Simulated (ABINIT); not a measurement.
# Beyond one shot: PbO (P4/nmm)

Wanted: G0W0 and self-consistent gaps of PbO (P4/nmm), with the cost of the cycles.

Main program and level: ABINIT 10.8.3; PBE and many-body steps on it, plane waves.

Most raw output is cut from this account.

The database entry behind the starting cell differs from later determinations by our own check (c about 1 % long), so it need not match the best structure at ambient conditions.

**1. Starting point**

Symmetry: P4/nmm, No. 129, tetragonal system. Conventional cell: a = 3.960 Å, b = 3.960 Å, c = 5.070 Å, α = 90.00°, β = 90.00°, γ = 90.00°. Nearest to Pb lie 4 O at 2.32 Å. Nearest to O lie 4 Pb at 2.32 Å. Farther neighbours and most contacts between anions are not listed.

 The runs that relaxed it are not among those shown. Spin-orbit coupling is left out unless a step names it.

**2. Empty states on the mesh, 4×4×2 mesh, 66 bands**

This step: ABINIT 10.8.3; DFT, PBE, plane waves, norm-conserving pseudopotentials.

The sums over transitions need many empty states on a uniform mesh; this step solves for them.

File run.abi:

```
acell 3*1.0 Angstrom
rprim 
  3.960000000000 0.000000000000 0.000000000000
  0.000000000000 3.960000000000 0.000000000000
  0.000000000000 0.000000000000 5.070000000000
ntypat 2
znucl 82 8
natom 4
typat 1 1 2 2
xred 
  0.000000000000 0.500000000000 0.238990104021
  0.500000000000 0.000000000000 0.761009895979
  0.000000000000 0.000000000000 0.000000000000
  0.500000000000 0.500000000000 0.000000000000
pp_dirpath "pseudos"
pseudos "Pb.upf, O.upf"
ecut 42
ngkpt 4 4 2
nshiftk 1
shiftk 0 0 0
kptopt 1
chksymbreak 0
iscf -2
irdden 1
istwfk *1
nband 66
nbdbuf 6
tolwfr 1e-09
nstep 60
prtvol 0
indata_prefix "in"
outdata_prefix "out"
tmpdata_prefix "tmp"
```

Run with:

```bash
> OMP_NUM_THREADS=1 mpirun -n 4 abinit run.abi > log
```

It took 34 s on 4 MPI ranks of Intel Xeon Platinum 8488C (Sapphire Rapids), shared host; peak memory 0.41 GiB; 2.2 min of CPU time.

This step gave:

| Quantity | Value |
| --- | --- |
| gap | 1.126 eV |
| k of the valence top | 0, 0, 0 |
| k of the conduction bottom | 0.5, 0.5, 0 |
| least direct gap | 2.115 eV |
| k points computed | 12 |
| lowest point of the top converged band, above the valence top | 24.57 eV |

On this mesh the gap is 1.126 eV.

The density comes from a self-consistent run that is not shown.

**3. Screening, 4×4×2 mesh, 60 bands, screening to 87.1 eV**

The RPA dielectric matrix is built and inverted for each q.

This step: RPA screening on PBE, plane waves, norm-conserving pseudopotentials.

Changes to run.abi since step 2:

```diff
@@ -22,10 +22,11 @@
 chksymbreak 0
-iscf -2
-irdden 1
 istwfk *1
-nband 66
-nbdbuf 6
-tolwfr 1e-09
-nstep 60
-prtvol 0
+occopt 1
+irdwfk 1
+optdriver 3
+nband 60
+ecuteps 3.2
+inclvkb 2
+awtr 1
+symchi 1
 indata_prefix "in"
```

Run time: 44 s. Hardware: 4 MPI ranks; peak memory 1.5 GiB; 2.9 min of CPU time.

This step gave:

```yaml
eps_infinity_with_local_fields_on_this_mesh_along_the_program_s_q_direction: 6.471
the_same_without_local_fields: 7.194
plasma_frequency: 31.16 eV
plane_waves_in_the_screening_matrix: 139
```

Local fields lower ε∞ by 10 %. On a Γ-centred mesh this coarse the value itself is usually too large, while a short band sum pulls it down.

**4. G0W0**

The self-energy is evaluated for the states that the input lists, and the levels follow from it, in one-shot runs by the linearised quasiparticle equation.

This step: G0W0 on PBE, plane waves, norm-conserving pseudopotentials.

Changes to run.abi since step 3:

```diff
@@ -25,8 +25,17 @@
 irdwfk 1
-optdriver 3
+optdriver 4
 nband 60
+gwcalctyp 0
+ecutsigx 42
+symsigma 1
+nkptgw 2
+kptgw 
+  0.0000000000 0.0000000000 0.0000000000
+  0.5000000000 0.5000000000 0.0000000000
+bdgw 
+  26 30
+  27 30
 ecuteps 3.2
-inclvkb 2
-awtr 1
-symchi 1
+irdscr 1
+ppmodel 1
 indata_prefix "in"
```

Wall time 8.2 s (4 MPI ranks); peak memory 1.4 GiB.

This step gave:

```
G0W0 gap on the points computed              : 1.147 eV
starting gap on the mesh                     : 1.126 eV
k of the valence top                         : 0, 0, 0
k of the conduction bottom                   : 0.5, 0.5, 0
Z at the valence top                         : 0.787
Z at the conduction bottom                   : 0.837
least direct G0W0 gap on the computed points : 2.129 eV
```

The gap on the mesh goes from 1.13 eV to 1.15 eV, a correction of +0.02 eV.

**5. QSGW, cycle 1**

This step: QSGW on PBE, plane waves, norm-conserving pseudopotentials.

Changes to run.abi since step 4:

```diff
@@ -27,12 +27,32 @@
 nband 60
-gwcalctyp 0
+gwcalctyp 28
 ecutsigx 42
-symsigma 1
-nkptgw 2
+symsigma 0
+nkptgw 12
 kptgw 
   0.0000000000 0.0000000000 0.0000000000
+  0.2500000000 0.0000000000 0.0000000000
+  0.5000000000 0.0000000000 0.0000000000
+  0.2500000000 0.2500000000 0.0000000000
+  0.5000000000 0.2500000000 0.0000000000
   0.5000000000 0.5000000000 0.0000000000
+  0.0000000000 0.0000000000 0.5000000000
+  0.2500000000 0.0000000000 0.5000000000
+  0.5000000000 0.0000000000 0.5000000000
+  0.2500000000 0.2500000000 0.5000000000
+  0.5000000000 0.2500000000 0.5000000000
+  0.5000000000 0.5000000000 0.5000000000
 bdgw 
-  26 30
-  27 30
+  21 34
+  21 34
+  21 34
+  21 34
+  21 34
+  21 34
+  21 34
+  21 34
+  21 34
+  21 34
+  21 34
+  21 34
 ecuteps 3.2
@@ -40,2 +60,3 @@
 ppmodel 1
+rhoqpmix 0.3
 indata_prefix "in"
```

Run time: 2.9 min. Hardware: 4 MPI ranks; peak memory 2.8 GiB.

Numbers from this step:

```yaml
quasiparticle_gap_on_the_mesh: 1.113 eV
gap_of_the_density_functional_on_the_mesh: 1.126 eV
k_of_the_valence_top: 0, 0, 0
k_of_the_conduction_bottom: 0.5, 0.5, 0
z_at_the_valence_top: 1
z_at_the_conduction_bottom: 1
least_direct_quasiparticle_gap_on_the_computed_points: 2.059 eV
```

Against G0W0 in ABINIT (4×4×2 mesh, 60 bands, screening to 87.1 eV, Godby-Needs plasmon pole), the gap moves by −0.034 eV.

**6. Screening, 4×4×2 mesh, 60 bands, screening to 87.1 eV**

This step: RPA screening on PBE, plane waves, norm-conserving pseudopotentials.

File run.abi:

```
acell 3*1.0 Angstrom
rprim 
  3.960000000000 0.000000000000 0.000000000000
  0.000000000000 3.960000000000 0.000000000000
  0.000000000000 0.000000000000 5.070000000000
ntypat 2
znucl 82 8
natom 4
typat 1 1 2 2
xred 
  0.000000000000 0.500000000000 0.238990104021
  0.500000000000 0.000000000000 0.761009895979
  0.000000000000 0.000000000000 0.000000000000
  0.500000000000 0.500000000000 0.000000000000
pp_dirpath "pseudos"
pseudos "Pb.upf, O.upf"
ecut 42
ngkpt 4 4 2
nshiftk 1
shiftk 0 0 0
kptopt 1
chksymbreak 0
istwfk *1
occopt 1
irdwfk 1
optdriver 3
nband 60
ecuteps 3.2
inclvkb 2
awtr 1
symchi 1
gwcalctyp 28
mbpt_sciss 0.732 eV
nqptdm 1
qptdm 
  0 0 0
indata_prefix "in"
outdata_prefix "out"
tmpdata_prefix "tmp"
```

It took 21 s on 4 MPI ranks; peak memory 1.5 GiB; 85 s of CPU time.

This step gave:

| Quantity | Value |
| --- | --- |
| ε∞ with local fields, on this mesh, along the program's q direction | 5.769 |
| the same without local fields | 6.374 |
| plasma frequency | 31.16 eV |
| plane waves in the screening matrix | 139 |

This screening uses the functional's bands under a rigid shift, the mean opening of the cycle before.

**7. Screening, 4×4×2 mesh, 60 bands, screening to 87.1 eV**

This step: RPA screening on PBE from quasiparticle energies and orbitals, plane waves, norm-conserving pseudopotentials.

Changes to run.abi since step 6:

```diff
@@ -31,7 +31,17 @@
 symchi 1
+irdqps 1
 gwcalctyp 28
-mbpt_sciss 0.732 eV
-nqptdm 1
+nqptdm 11
 qptdm 
-  0 0 0
+  0.2500000000 0.0000000000 0.0000000000
+  0.5000000000 0.0000000000 0.0000000000
+  0.2500000000 0.2500000000 0.0000000000
+  0.5000000000 0.2500000000 0.0000000000
+  0.5000000000 0.5000000000 0.0000000000
+  0.0000000000 0.0000000000 0.5000000000
+  0.2500000000 0.0000000000 0.5000000000
+  0.5000000000 0.0000000000 0.5000000000
+  0.2500000000 0.2500000000 0.5000000000
+  0.5000000000 0.2500000000 0.5000000000
+  0.5000000000 0.5000000000 0.5000000000
 indata_prefix "in"
```

File mrgscr.stdin:

```
2
merged
q0_SCR
out_SCR
1
```

Run with:

```bash
> OMP_NUM_THREADS=1 mpirun -n 4 abinit run.abi > log; mrgscr < mrgscr.stdin
```

Run time: 28 s. Hardware: 4 MPI ranks; peak memory 1.4 GiB; 1.9 min of CPU time.

This step gave:

* plasma frequency: 31.16 eV
* plane waves in the screening matrix: 139

This screening reads the quasiparticle levels of the cycle before.

**8. QSGW, cycle 2**

The corrected levels of the last cycle go back in.

This step: QSGW on PBE, plane waves, norm-conserving pseudopotentials.

Changes to run.abi since step 7:

```diff
@@ -25,12 +25,10 @@
 irdwfk 1
-optdriver 3
+optdriver 4
 nband 60
-ecuteps 3.2
-inclvkb 2
-awtr 1
-symchi 1
-irdqps 1
 gwcalctyp 28
-nqptdm 11
-qptdm 
+ecutsigx 42
+symsigma 0
+nkptgw 12
+kptgw 
+  0.0000000000 0.0000000000 0.0000000000
   0.2500000000 0.0000000000 0.0000000000
@@ -46,2 +44,20 @@
   0.5000000000 0.5000000000 0.5000000000
+bdgw 
+  21 34
+  21 34
+  21 34
+  21 34
+  21 34
+  21 34
+  21 34
+  21 34
+  21 34
+  21 34
+  21 34
+  21 34
+ecuteps 3.2
+irdscr 1
+ppmodel 1
+irdqps 1
+rhoqpmix 0.3
 indata_prefix "in"
```

Run with:

```bash
> OMP_NUM_THREADS=1 mpirun -n 4 abinit run.abi > log
```

The job ended after 2.9 min (4 MPI ranks; peak memory 2.8 GiB).

Numbers from this step:

* quasiparticle gap on the mesh: 1.317 eV
* gap of the density functional on the mesh: 1.126 eV
* k of the valence top: 0, 0, 0
* k of the conduction bottom: 0.5, 0.5, 0
* least direct quasiparticle gap on the computed points: 2.591 eV

Against the cycle before, the gap moves by +0.204 eV.

**9. Screening, 4×4×2 mesh, 60 bands, screening to 87.1 eV**

This step: RPA screening on PBE, plane waves, norm-conserving pseudopotentials.

File run.abi:

```
acell 3*1.0 Angstrom
rprim 
  3.960000000000 0.000000000000 0.000000000000
  0.000000000000 3.960000000000 0.000000000000
  0.000000000000 0.000000000000 5.070000000000
ntypat 2
znucl 82 8
natom 4
typat 1 1 2 2
xred 
  0.000000000000 0.500000000000 0.238990104021
  0.500000000000 0.000000000000 0.761009895979
  0.000000000000 0.000000000000 0.000000000000
  0.500000000000 0.500000000000 0.000000000000
pp_dirpath "pseudos"
pseudos "Pb.upf, O.upf"
ecut 42
ngkpt 4 4 2
nshiftk 1
shiftk 0 0 0
kptopt 1
chksymbreak 0
istwfk *1
occopt 1
irdwfk 1
optdriver 3
nband 60
ecuteps 3.2
inclvkb 2
awtr 1
symchi 1
gwcalctyp 28
mbpt_sciss 0.913 eV
nqptdm 1
qptdm 
  0 0 0
indata_prefix "in"
outdata_prefix "out"
tmpdata_prefix "tmp"
```

Wall time 18 s (4 MPI ranks); peak memory 1.5 GiB; 69 s of CPU time.

This step gave:

```
ε∞ with local fields, on this mesh, along the program's q direction : 5.627
the same without local fields                                       : 6.209
plasma frequency                                                    : 31.16 eV
plane waves in the screening matrix                                 : 139
```

This screening uses the functional's bands under a rigid shift, the mean opening of the cycle before.

**10. Screening, 4×4×2 mesh, 60 bands, screening to 87.1 eV**

This step: RPA screening on PBE from quasiparticle energies and orbitals, plane waves, norm-conserving pseudopotentials.

Changes to run.abi since step 9:

```diff
@@ -31,7 +31,17 @@
 symchi 1
+irdqps 1
 gwcalctyp 28
-mbpt_sciss 0.913 eV
-nqptdm 1
+nqptdm 11
 qptdm 
-  0 0 0
+  0.2500000000 0.0000000000 0.0000000000
+  0.5000000000 0.0000000000 0.0000000000
+  0.2500000000 0.2500000000 0.0000000000
+  0.5000000000 0.2500000000 0.0000000000
+  0.5000000000 0.5000000000 0.0000000000
+  0.0000000000 0.0000000000 0.5000000000
+  0.2500000000 0.0000000000 0.5000000000
+  0.5000000000 0.0000000000 0.5000000000
+  0.2500000000 0.2500000000 0.5000000000
+  0.5000000000 0.2500000000 0.5000000000
+  0.5000000000 0.5000000000 0.5000000000
 indata_prefix "in"
```

mrgscr.stdin is that of step 7.

Run with:

```bash
> OMP_NUM_THREADS=1 mpirun -n 4 abinit run.abi > log; mrgscr < mrgscr.stdin
```

Run time: 27 s. Hardware: 4 MPI ranks; peak memory 1.4 GiB; 1.8 min of CPU time.

Numbers from this step:

```yaml
plasma_frequency: 31.16 eV
plane_waves_in_the_screening_matrix: 139
```

This screening reads the quasiparticle levels of the cycle before.

**11. QSGW, cycle 3**

This step: QSGW on PBE, plane waves, norm-conserving pseudopotentials.

Changes to run.abi since step 10:

```diff
@@ -25,12 +25,10 @@
 irdwfk 1
-optdriver 3
+optdriver 4
 nband 60
-ecuteps 3.2
-inclvkb 2
-awtr 1
-symchi 1
-irdqps 1
 gwcalctyp 28
-nqptdm 11
-qptdm 
+ecutsigx 42
+symsigma 0
+nkptgw 12
+kptgw 
+  0.0000000000 0.0000000000 0.0000000000
   0.2500000000 0.0000000000 0.0000000000
@@ -46,2 +44,20 @@
   0.5000000000 0.5000000000 0.5000000000
+bdgw 
+  21 34
+  21 34
+  21 34
+  21 34
+  21 34
+  21 34
+  21 34
+  21 34
+  21 34
+  21 34
+  21 34
+  21 34
+ecuteps 3.2
+irdscr 1
+ppmodel 1
+irdqps 1
+rhoqpmix 0.3
 indata_prefix "in"
```

Run with:

```bash
> OMP_NUM_THREADS=1 mpirun -n 4 abinit run.abi > log
```

The job ended after 3 min (4 MPI ranks; peak memory 2.8 GiB; 12 min of CPU time).

Numbers from this step:

```
quasiparticle gap on the mesh                         : 1.635 eV
gap of the density functional on the mesh             : 1.126 eV
k of the valence top                                  : 0, 0, 0
k of the conduction bottom                            : 0.5, 0.5, 0
least direct quasiparticle gap on the computed points : 3.039 eV
```

Against the cycle before, the gap moves by +0.318 eV.

**12. Screening, 4×4×2 mesh, 60 bands, screening to 87.1 eV**

This step: RPA screening on PBE, plane waves, norm-conserving pseudopotentials.

File run.abi:

```
acell 3*1.0 Angstrom
rprim 
  3.960000000000 0.000000000000 0.000000000000
  0.000000000000 3.960000000000 0.000000000000
  0.000000000000 0.000000000000 5.070000000000
ntypat 2
znucl 82 8
natom 4
typat 1 1 2 2
xred 
  0.000000000000 0.500000000000 0.238990104021
  0.500000000000 0.000000000000 0.761009895979
  0.000000000000 0.000000000000 0.000000000000
  0.500000000000 0.500000000000 0.000000000000
pp_dirpath "pseudos"
pseudos "Pb.upf, O.upf"
ecut 42
ngkpt 4 4 2
nshiftk 1
shiftk 0 0 0
kptopt 1
chksymbreak 0
istwfk *1
occopt 1
irdwfk 1
optdriver 3
nband 60
ecuteps 3.2
inclvkb 2
awtr 1
symchi 1
gwcalctyp 28
mbpt_sciss 1.147 eV
nqptdm 1
qptdm 
  0 0 0
indata_prefix "in"
outdata_prefix "out"
tmpdata_prefix "tmp"
```

Run time: 18 s. Hardware: 4 MPI ranks; peak memory 1.5 GiB.

Numbers from this step:

* ε∞ with local fields, on this mesh, along the program's q direction: 5.457
* the same without local fields: 6.011
* plasma frequency: 31.16 eV
* plane waves in the screening matrix: 139

This screening uses the functional's bands under a rigid shift, the mean opening of the cycle before.

**13. Screening, 4×4×2 mesh, 60 bands, screening to 87.1 eV**

This step: RPA screening on PBE from quasiparticle energies and orbitals, plane waves, norm-conserving pseudopotentials.

Changes to run.abi since step 12:

```diff
@@ -31,7 +31,17 @@
 symchi 1
+irdqps 1
 gwcalctyp 28
-mbpt_sciss 1.147 eV
-nqptdm 1
+nqptdm 11
 qptdm 
-  0 0 0
+  0.2500000000 0.0000000000 0.0000000000
+  0.5000000000 0.0000000000 0.0000000000
+  0.2500000000 0.2500000000 0.0000000000
+  0.5000000000 0.2500000000 0.0000000000
+  0.5000000000 0.5000000000 0.0000000000
+  0.0000000000 0.0000000000 0.5000000000
+  0.2500000000 0.0000000000 0.5000000000
+  0.5000000000 0.0000000000 0.5000000000
+  0.2500000000 0.2500000000 0.5000000000
+  0.5000000000 0.2500000000 0.5000000000
+  0.5000000000 0.5000000000 0.5000000000
 indata_prefix "in"
```

mrgscr.stdin is that of step 10.

Run with:

```bash
> OMP_NUM_THREADS=1 mpirun -n 4 abinit run.abi > log; mrgscr < mrgscr.stdin
```

Elapsed: 30 s, on 4 MPI ranks; peak memory 1.4 GiB; 2 min of CPU time.

Numbers from this step:

```yaml
plasma_frequency: 31.16 eV
plane_waves_in_the_screening_matrix: 139
```

This screening reads the quasiparticle levels of the cycle before.

**14. QSGW, cycle 4**

This step: QSGW on PBE, plane waves, norm-conserving pseudopotentials.

Changes to run.abi since step 13:

```diff
@@ -25,12 +25,10 @@
 irdwfk 1
-optdriver 3
+optdriver 4
 nband 60
-ecuteps 3.2
-inclvkb 2
-awtr 1
-symchi 1
-irdqps 1
 gwcalctyp 28
-nqptdm 11
-qptdm 
+ecutsigx 42
+symsigma 0
+nkptgw 12
+kptgw 
+  0.0000000000 0.0000000000 0.0000000000
   0.2500000000 0.0000000000 0.0000000000
@@ -46,2 +44,20 @@
   0.5000000000 0.5000000000 0.5000000000
+bdgw 
+  21 34
+  21 34
+  21 34
+  21 34
+  21 34
+  21 34
+  21 34
+  21 34
+  21 34
+  21 34
+  21 34
+  21 34
+ecuteps 3.2
+irdscr 1
+ppmodel 1
+irdqps 1
+rhoqpmix 0.3
 indata_prefix "in"
```

Run with:

```bash
> OMP_NUM_THREADS=1 mpirun -n 4 abinit run.abi > log
```

Wall time 2.9 min (4 MPI ranks); peak memory 2.8 GiB.

This step gave:

```yaml
quasiparticle_gap_on_the_mesh: 1.752 eV
gap_of_the_density_functional_on_the_mesh: 1.126 eV
k_of_the_valence_top: 0, 0, 0
k_of_the_conduction_bottom: 0.5, 0.5, 0
least_direct_quasiparticle_gap_on_the_computed_points: 3.149 eV
```

Against the cycle before, the gap moves by +0.117 eV.

**15. Screening, 4×4×2 mesh, 60 bands, screening to 87.1 eV**

This step: RPA screening on PBE, plane waves, norm-conserving pseudopotentials.

File run.abi:

```
acell 3*1.0 Angstrom
rprim 
  3.960000000000 0.000000000000 0.000000000000
  0.000000000000 3.960000000000 0.000000000000
  0.000000000000 0.000000000000 5.070000000000
ntypat 2
znucl 82 8
natom 4
typat 1 1 2 2
xred 
  0.000000000000 0.500000000000 0.238990104021
  0.500000000000 0.000000000000 0.761009895979
  0.000000000000 0.000000000000 0.000000000000
  0.500000000000 0.500000000000 0.000000000000
pp_dirpath "pseudos"
pseudos "Pb.upf, O.upf"
ecut 42
ngkpt 4 4 2
nshiftk 1
shiftk 0 0 0
kptopt 1
chksymbreak 0
istwfk *1
occopt 1
irdwfk 1
optdriver 3
nband 60
ecuteps 3.2
inclvkb 2
awtr 1
symchi 1
gwcalctyp 28
mbpt_sciss 1.248 eV
nqptdm 1
qptdm 
  0 0 0
indata_prefix "in"
outdata_prefix "out"
tmpdata_prefix "tmp"
```

Elapsed: 18 s, on 4 MPI ranks; peak memory 1.5 GiB.

This step gave:

* ε∞ with local fields, on this mesh, along the program's q direction: 5.388
* the same without local fields: 5.931
* plasma frequency: 31.16 eV
* plane waves in the screening matrix: 139

This screening uses the functional's bands under a rigid shift, the mean opening of the cycle before.

**16. Screening, 4×4×2 mesh, 60 bands, screening to 87.1 eV**

This step: RPA screening on PBE from quasiparticle energies and orbitals, plane waves, norm-conserving pseudopotentials.

Changes to run.abi since step 15:

```diff
@@ -31,7 +31,17 @@
 symchi 1
+irdqps 1
 gwcalctyp 28
-mbpt_sciss 1.248 eV
-nqptdm 1
+nqptdm 11
 qptdm 
-  0 0 0
+  0.2500000000 0.0000000000 0.0000000000
+  0.5000000000 0.0000000000 0.0000000000
+  0.2500000000 0.2500000000 0.0000000000
+  0.5000000000 0.2500000000 0.0000000000
+  0.5000000000 0.5000000000 0.0000000000
+  0.0000000000 0.0000000000 0.5000000000
+  0.2500000000 0.0000000000 0.5000000000
+  0.5000000000 0.0000000000 0.5000000000
+  0.2500000000 0.2500000000 0.5000000000
+  0.5000000000 0.2500000000 0.5000000000
+  0.5000000000 0.5000000000 0.5000000000
 indata_prefix "in"
```

mrgscr.stdin is that of step 13.

Run with:

```bash
> OMP_NUM_THREADS=1 mpirun -n 4 abinit run.abi > log; mrgscr < mrgscr.stdin
```

The job ended after 26 s (4 MPI ranks; peak memory 1.4 GiB; 1.7 min of CPU time).

This step gave:

| Property | Result |
| --- | --- |
| plasma frequency | 31.16 eV |
| plane waves in the screening matrix | 139 |

This screening reads the quasiparticle levels of the cycle before.

**17. QSGW, cycle 5**

This step: QSGW on PBE, plane waves, norm-conserving pseudopotentials.

Changes to run.abi since step 16:

```diff
@@ -25,12 +25,10 @@
 irdwfk 1
-optdriver 3
+optdriver 4
 nband 60
-ecuteps 3.2
-inclvkb 2
-awtr 1
-symchi 1
-irdqps 1
 gwcalctyp 28
-nqptdm 11
-qptdm 
+ecutsigx 42
+symsigma 0
+nkptgw 12
+kptgw 
+  0.0000000000 0.0000000000 0.0000000000
   0.2500000000 0.0000000000 0.0000000000
@@ -46,2 +44,20 @@
   0.5000000000 0.5000000000 0.5000000000
+bdgw 
+  21 34
+  21 34
+  21 34
+  21 34
+  21 34
+  21 34
+  21 34
+  21 34
+  21 34
+  21 34
+  21 34
+  21 34
+ecuteps 3.2
+irdscr 1
+ppmodel 1
+irdqps 1
+rhoqpmix 0.3
 indata_prefix "in"
```

Run with:

```bash
> OMP_NUM_THREADS=1 mpirun -n 4 abinit run.abi > log
```

Wall time 2.9 min (4 MPI ranks); peak memory 2.8 GiB.

Numbers from this step:

```yaml
quasiparticle_gap_on_the_mesh: 1.724 eV
gap_of_the_density_functional_on_the_mesh: 1.126 eV
k_of_the_valence_top: 0, 0, 0
k_of_the_conduction_bottom: 0.5, 0.5, 0
least_direct_quasiparticle_gap_on_the_computed_points: 3.070 eV
```

Against the cycle before, the gap moves by −0.028 eV.

[end of part 1 of 2]

[Paths, hosts, dates, memory and timing lines, banners, echoed tables and standing remarks are left out of the program output.]

[Logs are printed without paths, hosts, clocks, repeated set-up lines and the standing remarks that a program may print on its own settings, such as how far it seeks lower states.]

[Runs of the session that timed out or met a known fault of the program may be left out.]

[Hosts, paths, dates, database ids (printed as entryN), source tags and the programs' standing remarks are cut or masked in the printed files.]

[G0W0 gaps are taken among the corrected bands and points alone; a level outside them can change the order at an edge.]

[Where the unnamed code stands beside ABINIT at settings called matched, ABINIT's density can come from a denser mesh and the files from another edition; pairs whose starting gaps differed by over 0.03 eV were left out, so agreement reads better than it is.]
